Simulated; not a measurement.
## RbBrF4 (layers cut from the bulk crystal): band gap by G0W0 on PBE

How far does one-shot GW move the PBE gap of RbBrF4 (layers cut from the bulk crystal)?

Main program and level: unnamed code; PBE, then G0W0 on it, plane waves, PAW.

### 1. Starting point

The cell holds 12 atoms: 8 F, 2 Rb and 2 Br. Cell: a = 6.351 Å, b = 6.351 Å, c = 32.500 Å, α = 90.0°, β = 90.0°, γ = 90.0°. It derives from RbBrF4. Vacuum lies along c.

The start is a generated structure, not a measured one. The default PAW set here is soft_2. Its files were made with PBE. The Coulomb interaction is cut off across the vacuum.

### 2. Relaxing the structure

A relaxation at this level of theory: leftover forces would pass straight into the levels.

This step: DFT, PBE-D3(BJ), plane waves, PAW.

The input, input.yaml:

```yaml
crystal:
  lattice:
    - [6.351, 0.0, 0.0]
    - [0.0, 6.351, 0.0]
    - [0.0, 0.0, 32.5]
  atoms:
    - { symbol: F, position: [0.9672005, 0.2347995, 0.4589224061] }
    - { symbol: F, position: [0.7652005, 0.7347995, 0.4589224061] }
    - { symbol: F, position: [0.2652005, 0.5327995, 0.4589224061] }
    - { symbol: F, position: [0.4672005, 0.0327995, 0.4589224061] }
    - { symbol: Rb, position: [0.1162005, 0.8837995, 0.5] }
    - { symbol: Rb, position: [0.6162005, 0.3837995, 0.5] }
    - { symbol: Br, position: [0.1162005, 0.3837995, 0.5] }
    - { symbol: Br, position: [0.6162005, 0.8837995, 0.5] }
    - { symbol: F, position: [0.2652005, 0.5327995, 0.5410775939] }
    - { symbol: F, position: [0.4672005, 0.0327995, 0.5410775939] }
    - { symbol: F, position: [0.7652005, 0.7347995, 0.5410775939] }
    - { symbol: F, position: [0.9672005, 0.2347995, 0.5410775939] }
  periodic: [true, true, false]
kpoints:
  mp_grid: { grid: [4, 4, 1] }
hamiltonian:
  xc: pbe
  dispersion: d3bj
scf:
  occupations: { method: fermi_dirac, width: 0.02 }
relax:
  f_tol: 0.01
  max_steps: 100
  cell: {}
```

Command:

```
$ dft run input.yaml --threads 4 --pin off --max-ram 17510MiB --backend cpu --events-out ev --progress --plain --runs-dir out
```

Numbers of over 12 decimals in the logs are rounded to 6 here.

The program printed:

```text
Engine: dft, aarch64-unknown-linux-gnu
Pseudopotentials: kind: paw
Pseudopotential: F, paw, valence charge 7, recommended cutoff 420 eV (normal), F.paw
Pseudopotential: Rb, paw, valence charge 9, recommended cutoff 420 eV (normal), Rb.paw
Pseudopotential: Br, paw, valence charge 7, recommended cutoff 420 eV (normal), Br.paw
Functional definition: PBE
  parameter kappa = 0.804
  parameter beta = 0.066725
  exchange = pbe_x(kappa = kappa, mu = beta*pi^2/3)
  correlation = pbe_c(beta = beta)
Crystal: 12 atoms, lattice volume = 1310.894 Å³
Basis set: ecut = 420 eV, 25633 PW (Γ), exchange–correlation on 90×90×450 points (8 copies of the dense FFT grid, shifted against one another)
Bands: 56, of which v1, the nominal top of the filled ones, is band 44 counted from 1 (43 counted from 0)
Symmetry: 16 space group operations
Space group: P4/mbm (ITA 127), of the structure as read, at distance tolerance 1.1e-4 Å
k-points: 6 of 16
Non-local potential: F, projectors of the file, l = 0: 2, l = 1: 2, l = 2: 1
Non-local potential: Rb, projectors of the file, l = 0: 3, l = 1: 2, l = 2: 2
Non-local potential: Br, projectors of the file, l = 0: 2, l = 1: 2, l = 2: 2
PAW form: soft (Blöchl's): semilocal exchange-correlation on the pseudo side does not see the compensation charge
PAW one-centre angular grid: F, 110 points (default); XC on 64 Gauss nodes
PAW one-centre angular grid: Rb, 110 points (default); XC on 64 Gauss nodes
PAW one-centre angular grid: Br, 110 points (default); XC on 64 Gauss nodes
Initial density: superposition of atomic densities (neutral atoms: chi_scale 0, normalization atom), corrected by the library's trained network
Initial wavefunctions: pseudopotential atomic-orbital guess
Functional: x = pbe(κ = 0.804, μ = 0.219515), c = pbe(β = 0.066725)
SCF iter   1: F=—  HF=-18564.361625 eV  |F-HF|=—  |Δ(HF+E_count)|=         —  Δρ=7.10e-4  dr2=8.59e-3  ethr=1.77e-3  ⟨swp⟩=13.7  Hψ=2302  notcnv=0  defer=1
preconditioner: auto → Resta (q_TF=auto, 1.739 Å⁻¹)  ε∞=1.4  [insulator: Δε(μ)=4.074 eV  Ē_g=15.730 eV  σ=0.020 eV  W_gap=1.00  n_scr=120 (ndim 8)  ℏωp=9.6 eV  f_vac=0.834  D(μ)=0.00/eV (n_scr^D=0)  ε∞_Penn≈1.4  vacuum switching on, ρ_ref=1.8e-2 e/Å³]
SCF iter   2: F=—  HF=-18564.360057 eV  |F-HF|=—  |Δ(HF+E_count)|=   1.57e-3  Δρ=3.91e-4  dr2=2.19e-3  ethr=9.76e-6  ⟨swp⟩=3.8  Hψ=914  notcnv=0  defer=47
SCF iter   3: F=—  HF=-18564.360065 eV  |F-HF|=—  |Δ(HF+E_count)|=   7.85e-6  Δρ=2.39e-4  dr2=7.58e-4  ethr=2.49e-6  ⟨swp⟩=3.3  Hψ=676  notcnv=0  defer=47
SCF iter   4: F=—  HF=-18564.360289 eV  |F-HF|=—  |Δ(HF+E_count)|=   2.24e-4  Δρ=2.31e-5  dr2=4.87e-6  ethr=8.62e-7  ⟨swp⟩=2.3  Hψ=512  notcnv=0  defer=47
SCF iter   5: F=—  HF=-18564.360081 eV  |F-HF|=—  |Δ(HF+E_count)|=   2.07e-4  Δρ=7.91e-6  dr2=3.40e-7  ethr=5.53e-9  ⟨swp⟩=3.2  Hψ=695  notcnv=0  defer=47
SCF iter   6: F=-18564.360083 eV  HF=-18564.360083 eV  |F-HF|=7.65e-8  |Δ(HF+E_count)|=   1.83e-6  Δρ=8.18e-7  dr2=6.66e-9  ethr=1.14e-10  ⟨swp⟩=6.5  Hψ=1631  notcnv=0
SCF 1 converged in 6 iterations: F = -18564.360083 eV  dr2 = 6.66e-9
  greatest PAW one-centre occupation: 0.973 electrons in one spin orbital (limit 2), on the Rb atom at site 5 (counted from 0), in its partial waves of l = 0
relax step   1: F+E_penalty+E_count = -18564.36008325 eV  Δ(F+E_penalty+E_count) = +0.000e0 eV  max|allowed force component| = 4.465e-1 eV/Å  Δτ_max = 0.0000 Å  P = +4.991 N/m  Ω = 1310.894 Å³  fix = [c, alpha, beta]  reactions: c +0.000 N/m  (6 SCF iters, dr2 threshold 1.00e-7 eV, accepted)
[... from here on, the SCF cycles and remarks between the steps are left out ...]
relax step   2: F+E_penalty+E_count = -18565.01689731 eV  Δ(F+E_penalty+E_count) = -6.568e-1 eV  max|allowed force component| = 1.837e-1 eV/Å  Δτ_max = 0.0412 Å  P = +1.711 N/m  Ω = 1441.358 Å³  energy of the carried Pulay correction = -5.938e-2 eV  fix = [c, alpha, beta]  reactions: c +0.000 N/m  (7 SCF iters, dr2 threshold 1.20e-6 eV, accepted)
relax step   3: F+E_penalty+E_count = -18565.09606622 eV  Δ(F+E_penalty+E_count) = -7.917e-2 eV  max|allowed force component| = 5.514e-2 eV/Å  Δτ_max = 0.0217 Å  P = +0.039 N/m  Ω = 1509.180 Å³  energy of the carried Pulay correction = -8.810e-2 eV  fix = [c, alpha, beta]  reactions: c +0.000 N/m  (6 SCF iters, dr2 threshold 1.20e-6 eV, accepted)
relax step   4: F+E_penalty+E_count = -18565.09760894 eV  Δ(F+E_penalty+E_count) = -1.543e-3 eV  max|allowed force component| = 3.865e-3 eV/Å  Δτ_max = 0.0082 Å  P = +0.001 N/m  Ω = 1508.769 Å³  energy of the carried Pulay correction = -8.793e-2 eV  fix = [c, alpha, beta]  reactions: c +0.000 N/m  (5 SCF iters, dr2 threshold 1.90e-7 eV, accepted)
relax step   5: F+E_penalty+E_count = -18565.36492964 eV  Δ(F+E_penalty+E_count) = -2.673e-1 eV  max|allowed force component| = 5.441e-3 eV/Å  Δτ_max = 0.0000 Å  P = +1.145 N/m  Ω = 1508.769 Å³  fix = [c, alpha, beta]  reactions: c +0.000 N/m  stress off target by 1.15e0 N/m on what of the cell is left free  SCF on the basis re-selected at this cell (its energy is not comparable with the rows above)  (8 SCF iters)
relax step   6: F+E_penalty+E_count = -18565.43182475 eV  Δ(F+E_penalty+E_count) = -6.690e-2 eV  max|allowed force component| = 1.939e-2 eV/Å  Δτ_max = 0.0174 Å  P = +0.512 N/m  Ω = 1568.963 Å³  energy of the carried Pulay correction = -2.998e-2 eV  fix = [c, alpha, beta]  reactions: c +0.000 N/m  (6 SCF iters, dr2 threshold 1.20e-6 eV, accepted)
relax step   7: F+E_penalty+E_count = -18565.41362360 eV  Δ(F+E_penalty+E_count) = +1.820e-2 eV  max|allowed force component| = 2.813e-2 eV/Å  Δτ_max = 0.0311 Å  P = +0.011 N/m  Ω = 1640.455 Å³  energy of the carried Pulay correction = -8.136e-2 eV  fix = [c, alpha, beta]  reactions: c +0.000 N/m  (6 SCF iters, dr2 threshold 4.09e-7 eV, accepted)
relax step   8: F+E_penalty+E_count = -18565.42014828 eV  Δ(F+E_penalty+E_count) = -6.525e-3 eV  max|allowed force component| = 2.743e-3 eV/Å  Δτ_max = 0.0066 Å  P = +0.007 N/m  Ω = 1634.013 Å³  energy of the carried Pulay correction = -7.590e-2 eV  fix = [c, alpha, beta]  reactions: c +0.000 N/m  (6 SCF iters, dr2 threshold 4.94e-8 eV, accepted)
relax step   9: F+E_penalty+E_count = -18565.51458374 eV  Δ(F+E_penalty+E_count) = -9.444e-2 eV  max|allowed force component| = 5.285e-3 eV/Å  Δτ_max = 0.0000 Å  P = +0.188 N/m  Ω = 1634.013 Å³  fix = [c, alpha, beta]  reactions: c +0.000 N/m  stress off target by 1.88e-1 N/m on what of the cell is left free  SCF on the basis re-selected at this cell (its energy is not comparable with the rows above)  (7 SCF iters)
relax step  10: F+E_penalty+E_count = -18565.51024080 eV  Δ(F+E_penalty+E_count) = +4.343e-3 eV  max|allowed force component| = 3.095e-3 eV/Å  Δτ_max = 0.0070 Å  P = +0.045 N/m  Ω = 1655.971 Å³  energy of the carried Pulay correction = -8.982e-3 eV  fix = [c, alpha, beta]  reactions: c +0.000 N/m  (6 SCF iters, dr2 threshold 5.49e-8 eV, accepted)
relax step  11: F+E_penalty+E_count = -18565.51970708 eV  Δ(F+E_penalty+E_count) = -9.466e-3 eV  max|allowed force component| = 3.570e-3 eV/Å  Δτ_max = 0.0000 Å  P = +0.063 N/m  Ω = 1655.971 Å³  fix = [c, alpha, beta]  reactions: c +0.000 N/m  stress off target by 6.28e-2 N/m on what of the cell is left free  SCF on the basis re-selected at this cell (its energy is not comparable with the rows above)  (6 SCF iters)
relax step  12: F+E_penalty+E_count = -18565.51679404 eV  Δ(F+E_penalty+E_count) = +2.913e-3 eV  max|allowed force component| = 6.465e-3 eV/Å  Δτ_max = 0.0022 Å  P = -0.007 N/m  Ω = 1664.820 Å³  energy of the carried Pulay correction = -3.433e-3 eV  fix = [c, alpha, beta]  reactions: c +0.000 N/m  (6 SCF iters, dr2 threshold 6.14e-9 eV, accepted)
relax step  13: F+E_penalty+E_count = -18565.52019266 eV  Δ(F+E_penalty+E_count) = -3.399e-3 eV  max|allowed force component| = 6.309e-3 eV/Å  Δτ_max = 0.0000 Å  P = -0.001 N/m  Ω = 1664.820 Å³  fix = [c, alpha, beta]  reactions: c +0.000 N/m  stress off target by 7.70e-4 N/m on what of the cell is left free  SCF on the basis re-selected at this cell (its energy is not comparable with the rows above)  (7 SCF iters)
basis re-selected at this cell: Δ(F+E_penalty+E_count) = -3.399e-3 eV, ΔP = +0.006 N/m vs the last step (what re-selecting the basis moved, of the pressure what is left beyond the Pulay correction that the steps carried, after the strain that the cell walked since its last selection, with what the two solves' SCF thresholds leave and, on support functions, any second-order correction that the steps lacked; it is no m [...]
SCF converged after 7 iterations
Free energy (F): -18565.520193 eV
Harris-Foulkes:  -18565.520193 eV  (|F-HF|=1.31e-10)
Internal energy: -18565.520193 eV  (E = F + TS)
E sigma→0 (E₀):  -18565.520193 eV
Fermi energy:    -6.279826 eV
--- Per-component energies (eV) ---
  E_band       = -1439.543046
  E_kinetic    = 2283.861529
  E_local      = -100535.289327  (includes V_loc(G=0)·N_el)
  E_nonlocal   = 1073.667450
  E_hartree    = 48824.641619
  E_xc         = -1419.037030
  E_vxc        = -1288.070859  (∫ρ·V_xc dr)
  E_paw        = -11332.238389  (= ΣΔE_a)
  E_vpaw       = -623.011344  (= ΣTr[D̂ρ^β])
  E_aug_tail   = 0.016290  (compensation charges beyond the density's cutoff)
  E_ewald      = 42539.539435
  E_disp       = -0.681770  (pairwise vdW)
  E_smearing   = -0.000000  (= −TS)
  E_closure    = 0.000000  (closes the sum)
  Σ components = -18565.520193   (vs F -18565.520193, Δ=0.00e0)
--- Forces (eV/Å), atoms counted from 1 ---
  atom   1  F      0.00529936     0.00529936     0.00630873
  atom   2  F     -0.00529936     0.00529936     0.00630873
  atom   3  F     -0.00529936    -0.00529936     0.00630873
  atom   4  F      0.00529936    -0.00529936     0.00630873
  atom   5  Rb     0.00000000    -0.00000000     0.00000000
  atom   6  Rb     0.00000000    -0.00000000     0.00000000
  atom   7  Br    -0.00000000     0.00000000     0.00000000
  atom   8  Br     0.00000000     0.00000000     0.00000000
  atom   9  F     -0.00529936    -0.00529936    -0.00630873
  atom  10  F      0.00529936    -0.00529936    -0.00630873
  atom  11  F     -0.00529936     0.00529936    -0.00630873
  atom  12  F      0.00529936     0.00529936    -0.00630873
  max |Σ_I F_I| component: 6.07e-18 eV/Å
--- 2D stress c σ (N/m, compression-positive) ---
       -0.000770       0.000000       0.000000
        0.000000      -0.000770       0.000000
        0.000000       0.000000       0.000000
  P = ½ c Tr σ = -0.0008 N/m
--- Relaxed structure (9 steps of the walk, 9 accepted, 4 SCFs on fresh bases) ---
  F+E_penalty+E_count = -18565.52019266 eV   max|allowed force component| = 6.309e-3 eV/Å   (the final SCF, on the basis selected at the relaxed cell)
  cell:  # Å, volume = 1664.8199 Å³
    - [7.157180, 0, 0.0]
    - [0, 7.157180, 0.0]
    - [0.0, 0.0, 32.5]
  atoms:
    - { symbol: F, position: [0.976713, 0.244312, 0.459532] }
    - { symbol: F, position: [0.755688, 0.744312, 0.459532] }
    - { symbol: F, position: [0.255688, 0.523287, 0.459532] }
    - { symbol: F, position: [0.476713, 0.023287, 0.459532] }
    - { symbol: Rb, position: [0.1162005, 0.883799, 0.500000] }
    - { symbol: Rb, position: [0.6162005, 0.383800, 0.500000] }
    - { symbol: Br, position: [0.1162005, 0.383800, 0.500000] }
    - { symbol: Br, position: [0.6162005, 0.883799, 0.500000] }
    - { symbol: F, position: [0.255688, 0.523287, 0.540468] }
    - { symbol: F, position: [0.476713, 0.023287, 0.540468] }
    - { symbol: F, position: [0.755688, 0.744312, 0.540468] }
    - { symbol: F, position: [0.976713, 0.244312, 0.540468] }
```

The job ended after 1.8 min (4 threads of Arm Neoverse V1, shared host; peak memory 2.4 GiB).

The steps of the relaxation:

```csv
step,energy less that of the first step (eV),largest force component (eV/Å),volume (Å³)
1,0.0000,0.4465,1310.89
2,-0.6568,0.1837,1441.36
3,-0.7360,0.0551,1509.18
4,-0.7375,0.0039,1508.77
5*,-1.0048,0.0054,1508.77
6,-1.0717,0.0194,1568.96
7,-1.0535,0.0281,1640.46
8,-1.0601,0.0027,1634.01
9*,-1.1545,0.0053,1634.01
10,-1.1502,0.0031,1655.97
11*,-1.1596,0.0036,1655.97
12,-1.1567,0.0065,1664.82
13*,-1.1601,0.0063,1664.82
```

Relaxation steps marked * repeat the geometry before them on a plane-wave basis chosen anew for their cell, so energy and pressure can jump there.

Forces are held to the 16 operations that the run works with; a distortion that breaks them can't arise in this run.

```csv
cell as run,before,after,change
a (Å),6.351,7.157,+12.7 %
b (Å),6.351,7.157,+12.7 %
```

The atoms that moved most (Å, along periodic axes as changes of fractional coordinates times the final cell, across vacuum about the mean position):

```csv
atom,dx,dy,dz,length
F11,-0.068,0.068,-0.020,0.098
F2,-0.068,0.068,0.020,0.098
F12,0.068,0.068,-0.020,0.098
F1,0.068,0.068,0.020,0.098
F10,0.068,-0.068,-0.020,0.098
F9,-0.068,-0.068,-0.020,0.098
F4,0.068,-0.068,0.020,0.098
F3,-0.068,-0.068,0.020,0.098
```

(Continued in part 2 of 2.)

[Paths, hosts, dates, memory and timing lines, banners, echoed tables and standing remarks are left out of the program output.]

[Logs are printed without paths, hosts, clocks, repeated set-up lines and the standing remarks that a program may print on its own settings, such as how far it seeks lower states.]

[Runs of the session that timed out or met a known fault of the program may be left out.]

[Cells called generated may have been cut or substituted from an entry of the Crystallography Open Database or the Materials Project.]

[Hosts, paths, dates, database ids (printed as entryN), source tags and the programs' standing remarks are cut or masked in the printed files.]
